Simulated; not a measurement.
# AlH3 (Fd-3m): a band-gap study from LDA to G0W0 at the band limit, part 3 of 3

The study climbs from cheap functionals to G0W0 on AlH3 (Fd-3m) and then asks what each convergence step is worth.

Density functionals, hybrids, G0W0, plane waves, PAW. Known limits of the many-body steps: not at the basis limit; coarse k mesh.

So far. Step 10 (G0W0@HSE06, 4×4×4 mesh, 386 empty bands, screening to …): Against the run with 4×4×4 mesh, 386 empty bands, screening to 96 eV on LDA, the gap moves by +0.81 eV, while the start moved by +1.50 eV. Step 11 (G0W0@LDA, 4×4×4 mesh, 386 empty bands, screening to 96 …): Against the run with 4×4×4 mesh, 386 empty bands, screening to 96 eV, the gap moves by −0.02 eV.

In doubt: masses and optical values from hybrid runs of this build are listed as unsure (steps 10, 13), which bears on the screening that GW takes from such a start.

## Step 12: G0W0@LDA, 4×4×4 mesh, 386 empty bands, screening to 96 eV, hard PAW files

Level of this step: G0W0 on LDA, plane waves, PAW.

Other atomic data (hard PAW) test the pseudisation: the cutoff goes from 420 to 900 eV and the valence electrons from 24 to 56, which opens shells that were frozen.

input.yaml reads:

```yaml
crystal:
  lattice:
    - [0.0, 4.48935055, 4.48935055]
    - [4.48935055, 0.0, 4.48935055]
    - [4.48935055, 4.48935055, 0.0]
  atoms:
    - { symbol: Al, position: [0.625, 0.125, 0.125] }
    - { symbol: Al, position: [0.125, 0.625, 0.125] }
    - { symbol: Al, position: [0.125, 0.125, 0.625] }
    - { symbol: Al, position: [0.125, 0.125, 0.125] }
    - { symbol: H, position: [0.80509041, 0.80509041, 0.19490959] }
    - { symbol: H, position: [0.19490959, 0.19490959, 0.80509041] }
    - { symbol: H, position: [0.80509041, 0.19490959, 0.80509041] }
    - { symbol: H, position: [0.19490959, 0.80509041, 0.19490959] }
    - { symbol: H, position: [0.19490959, 0.80509041, 0.80509041] }
    - { symbol: H, position: [0.80509041, 0.19490959, 0.19490959] }
    - { symbol: H, position: [0.44490959, 0.44490959, 0.05509041] }
    - { symbol: H, position: [0.05509041, 0.05509041, 0.44490959] }
    - { symbol: H, position: [0.44490959, 0.05509041, 0.44490959] }
    - { symbol: H, position: [0.05509041, 0.44490959, 0.05509041] }
    - { symbol: H, position: [0.05509041, 0.44490959, 0.44490959] }
    - { symbol: H, position: [0.44490959, 0.05509041, 0.05509041] }
kpoints:
  mp_grid: { grid: [4, 4, 4] }
hamiltonian:
  xc: lda
  pseudopotentials: { kind: paw, source: dft }
scf:
  occupations: { method: fixed }
gw:
  n_empty_bands: 386
  ecut_chi: 96
  qp_bands: [v4, c4]
  qp_kpoints: band_edges
  screening: { model: contour_deformation }
```

Run with:

```sh
> dft run input.yaml --threads 3 --pin off --max-ram 92160MiB --backend cuda --events-out ev --progress --plain --runs-dir out --devices 1 --max-vram 13GiB
```

Numbers of over 12 decimals in the logs are rounded to 6 here.

Output:

```text
GPUs: using 1 of 1 available (devices: 1).
[...]
GPU FFT provider: cuFFT
GPU libraries: cuBLAS 13.8.2, cuFFT 12.4.0, cuSOLVER 12.3.4
Crystal: 16 atoms, lattice volume = 180.959 Å³
Basis set: ecut = 900 eV, 11017 PW (Γ)
Bands: 44, of which v1, the nominal top of the filled ones, is band 28 counted from 1 (27 counted from 0)
Symmetry: 48 space group operations
[...]
k-points: 8 of 64
[...]
0    32      5.1322    -3.4660    -3.6676    -7.9028  0.8100     5.9097     5.9014  root
[...]
7    29      3.7867    -7.1293    -3.6269   -11.6874  0.7967     4.7286     4.7180  root
     7    30      3.7867    -7.1293    -3.6269   -11.6874  0.7967     4.7286     4.7180  root
     7    31      5.4997    -5.6368    -4.1758   -10.8094  0.7876     6.5137     6.4966  root
     7    32      5.4997    -5.6368    -4.1758   -10.8094  0.7876     6.5137     6.4966  root
[key lines of the parts left out:]
SCF converged after 7 iterations
Free energy (F): -9813.276252 eV
Fermi energy:    0.616231 eV
```

The job ended after 39 s (1 × NVIDIA H100 80GB HBM3 (shared by 6 runs) with 3 threads of AMD EPYC 7R13 (Zen 3), shared host; peak memory 2.1 GiB; 55 s of CPU time).

Numbers from this step:

| Quantity | Value |
| --- | --- |
| bands summed | 414 |
| RPA ε∞ on this mesh (eigenvalues) | 3.463, 3.463, 3.463 |
| plane waves in the screening matrix | 387 |
| G0W0 gap on the mesh | 5.025 eV |
| k of the valence top | 0, 0, 0 |
| k of the conduction bottom | 0, 0, 0 |
| starting gap on the mesh | 2.833 eV |
| least direct G0W0 gap on the computed points | 5.025 eV |

Against the run with 4×4×4 mesh, 386 empty bands, screening to 96 eV, the gap moves by −0.03 eV.

## Step 13: G0W0@PBE0, 4×4×4 mesh, 386 empty bands, screening to 96 eV

This step: G0W0 on PBE0, plane waves, PAW.

input.yaml, as its differences from that of step 12:

```diff
@@ -25,4 +25,3 @@
 hamiltonian:
-  xc: lda
-  pseudopotentials: { kind: paw, source: dft }
+  xc: pbe0
 scf:
```

Output:

```text
GPUs: using 1 of 1 available (devices: 1).
[...]
GPU FFT provider: cuFFT
GPU libraries: cuBLAS 13.8.2, cuFFT 12.4.0, cuSOLVER 12.3.4
Crystal: 16 atoms, lattice volume = 180.959 Å³
Basis set: ecut = 420 eV, 3527 PW (Γ)
Bands: 28, of which v1, the nominal top of the filled ones, is band 12 counted from 1 (11 counted from 0)
Symmetry: 48 space group operations
[...]
k-points: 8 of 64
[...]
0    15      5.5487    -3.3646    -3.1381    -6.7248  0.8534     5.7711     5.7706  root
     0    16      5.5487    -3.3646    -3.1381    -6.7248  0.8534     5.7711     5.7706  root
[...]
7    13      4.1562    -6.7067    -3.1659   -10.3880  0.8418     4.6734     4.6716  root
     7    14      4.1562    -6.7067    -3.1659   -10.3880  0.8418     4.6734     4.6716  root
     7    15      5.9440    -5.2664    -3.5647    -9.3404  0.8358     6.4555     6.4533  root
     7    16      5.9440    -5.2664    -3.5647    -9.3404  0.8358     6.4555     6.4533  root
[key lines of the parts left out:]
Free energy (F): -2343.630442 eV
Fermi energy:    -1.232382 eV
```

Run time: 58 s. Hardware: 1 × NVIDIA H100 80GB HBM3 (shared by 6 runs) with 3 threads; peak memory 1.7 GiB.

Numbers from this step:

* bands summed: 398
* RPA ε∞ on this mesh (eigenvalues): 2.565, 2.565, 2.565
* plane waves in the screening matrix: 387
* G0W0 gap on the mesh: 6.093 eV
* k of the valence top: 0, 0, 0
* k of the conduction bottom: 0, 0, 0
* starting gap on the mesh: 5.076 eV
* least direct G0W0 gap on the computed points: 6.093 eV

Against the run with 4×4×4 mesh, 386 empty bands, screening to 96 eV on HSE06, the gap moves by +0.23 eV, while the start moved by +0.73 eV.

## Step 14: The ladder

Times are wall times on 1 × NVIDIA H100 80GB HBM3 (shared by 6 runs) with 3 threads of AMD EPYC 7R13 (Zen 3), shared host, good to a factor of about two. G0W0 rows are gaps on the mesh, lowered by the amount that the mesh misses the start's edges, a rough step that assumes the same correction there.

```
                                   level  gap (eV)  least direct gap (eV)   time
                                     LDA      2.85                   3.07    9 s
                                   HSE06      4.35                   4.53   22 s
                                    PBE0      5.08                   5.26   28 s
              G0W0@LDA (136 empty bands)      4.75                      -   11 s
              G0W0@LDA (386 empty bands)      5.05                      -   15 s
              G0W0@LDA (831 empty bands)      5.21                      -   50 s
       G0W0@LDA (386 empty bands, 2×2×2)      5.01                      -  8.4 s
            G0W0@HSE06 (386 empty bands)      5.86                      -   51 s
G0W0@LDA (386 empty bands, plasmon pole)      5.03                      -   34 s
    G0W0@LDA (386 empty bands, hard PAW)      5.03                      -   39 s
             G0W0@PBE0 (386 empty bands)      6.09                      -   58 s
```

## Step 15: Adding up the best estimate

```
                                                                   term      eV  running total (eV)
                                             G0W0 on the mesh, top rung   5.214               5.214
to the limit, by a line in one over the bands through the two top rungs  +0.144               5.358
```

Changes that are not added in, each against a run with equal bands and cutoff:

```
                                                 change     eV
the coarser 2×2×2 mesh (change of the correction alone)  −0.04
                                            start HSE06  +0.81
                plasmon pole in place of full frequency  −0.02
                                         hard PAW files  −0.03
                                             start PBE0  +1.04
```

## Step 16: Summary of results

| Quantity | Value |
| --- | --- |
| LDA gap | 2.85 eV, indirect |
| HSE06 | 4.35 eV |
| PBE0 | 5.08 eV |
| G0W0, top rung on the mesh | 5.21 eV |
| best estimate, G0W0@LDA | 5.36 eV |
| GW settings of the top rung | 4×4×4 mesh, 831 empty bands, screening to 160 eV |
| known limits | one-shot GW, static lattice |

The best estimate for G0W0@LDA is 5.36 eV, direct on the mesh, against 2.85 eV at the start. The pair of rungs below gives a limit −0.12 eV away. Of the changes left open the largest, +1.04 eV, comes from starting at PBE0. Among the functionals PBE0 comes nearest: −0.28 eV from the estimate. The RPA ε∞ on the GW mesh averages 3.4 against 3.7 from perturbation theory, which takes a denser mesh of its own and holds the xc response as well. G0W0 reorders the edges: the states that bound its gap lie 3.07 eV apart at the start, not 2.85 eV. All runs took 5.9 min, 74 % of it in G0W0.

[Paths, hosts, dates, memory and timing lines, banners, echoed tables and standing remarks are left out of the program output.]

[Logs are printed without paths, hosts, clocks, repeated set-up lines and the standing remarks that a program may print on its own settings, such as how far it seeks lower states.]

[Runs of the session that timed out or met a known fault of the program may be left out.]

[Cells called generated may have been cut or substituted from an entry of the Crystallography Open Database or the Materials Project.]

[Hosts, paths, dates, database ids (printed as entryN), source tags and the programs' standing remarks are cut or masked in the printed files.]
